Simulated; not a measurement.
## TiOs (Pm-3m): heat capacity C_V against temperature, fitted and tested on a withheld row

System: TiOs (Pm-3m), 1 Ti and 1 Os in the cell. Cell as run: a = 3.062, b = 3.062, c = 3.062 Å, angles 90.0, 90.0, 90.0°, 2 atoms. From the study “TiOs (Pm-3m): phonons and vibrational spectra”.

Method: DFT PBEsol, scalar-relativistic, plane waves, PAW; PAW set soft_1. Settings shared by all rows: cutoff 420 eV, 16×16×16 k-mesh, 4×4×4 q-mesh, Methfessel-Paxton occupations, smearing width 0.2 eV, PAW set soft 1. Spin-orbit coupling is left out, which can matter for the heavy elements here. These are harmonic frequencies at zero temperature: anharmonic shifts, linewidths and thermal expansion are left out.

Harmonic thermodynamic functions per atom, from the density of states. Interpolated from a 4×4×4 q mesh.

Computed values, one withheld:

```csv
temperature (K),heat capacity C_V (J/mol-atom/K)
0,0.00
50,4.09
100,12.64
200,20.33
300,22.68
400,?
500,24.09
600,24.34
700,24.50
800,24.60
900,24.67
1000,24.72
```

Choose a law, fit it, and give the withheld heat capacity C_V (temperature = 400 K).

**Law.** At high temperature the harmonic heat capacity approaches 3R as C_V = 3R (1 − Θ²/20T² + b/T⁴), a parabola in 1/T², with Θ the second-moment Debye temperature. Only rows above 0.85 × 3R are used. In symbols, C_V = c0 + c1 w + c2 w², w = 10⁴/T², with heat capacity C_V in J/mol-atom/K.

**Fit.** Least squares on 7 rows gives c0 = 24.9354, c1 = -21.6644 and c2 = 12.2921.

```csv
temperature (K),w,computed,fit,computed − fit
300,0.11111,22.68,22.680,0.000
500,0.04,24.09,24.088,0.002
600,0.027778,24.34,24.343,-0.003
700,0.020408,24.50,24.498,0.002
800,0.015625,24.60,24.600,0.000
900,0.012346,24.67,24.670,0.000
1000,0.01,24.72,24.720,0.000
```

The intercept, 24.94, stands against 3R = 24.94 J/(mol K). From the linear term, Θ = √(−20 × 10⁴ c1 / c0) = 417 K.

**Prediction.** At temperature = 400 K, w = 0.0625, so the law predicts 23.629 J/mol-atom/K. The computed value is 23.63 J/mol-atom/K, within one unit of its last digit of the prediction. The row lies between fitted rows, so this is an interpolation. The miss is of the size of the rounding of the printed values.

Cost of the run (DFPT phonons, PBEsol, TiOs, 2 atoms, k-mesh 16×16×16, cutoff 420 eV, q-mesh 4×4×4): 8.3 min of wall time on 4 threads of Arm Neoverse V2, shared host.

[Logs are printed without paths, hosts, clocks, repeated set-up lines and the standing remarks that a program may print on its own settings, such as how far it seeks lower states.]

[Hosts, paths, dates, database ids (printed as entryN), source tags and the programs' standing remarks are cut or masked in the printed files.]
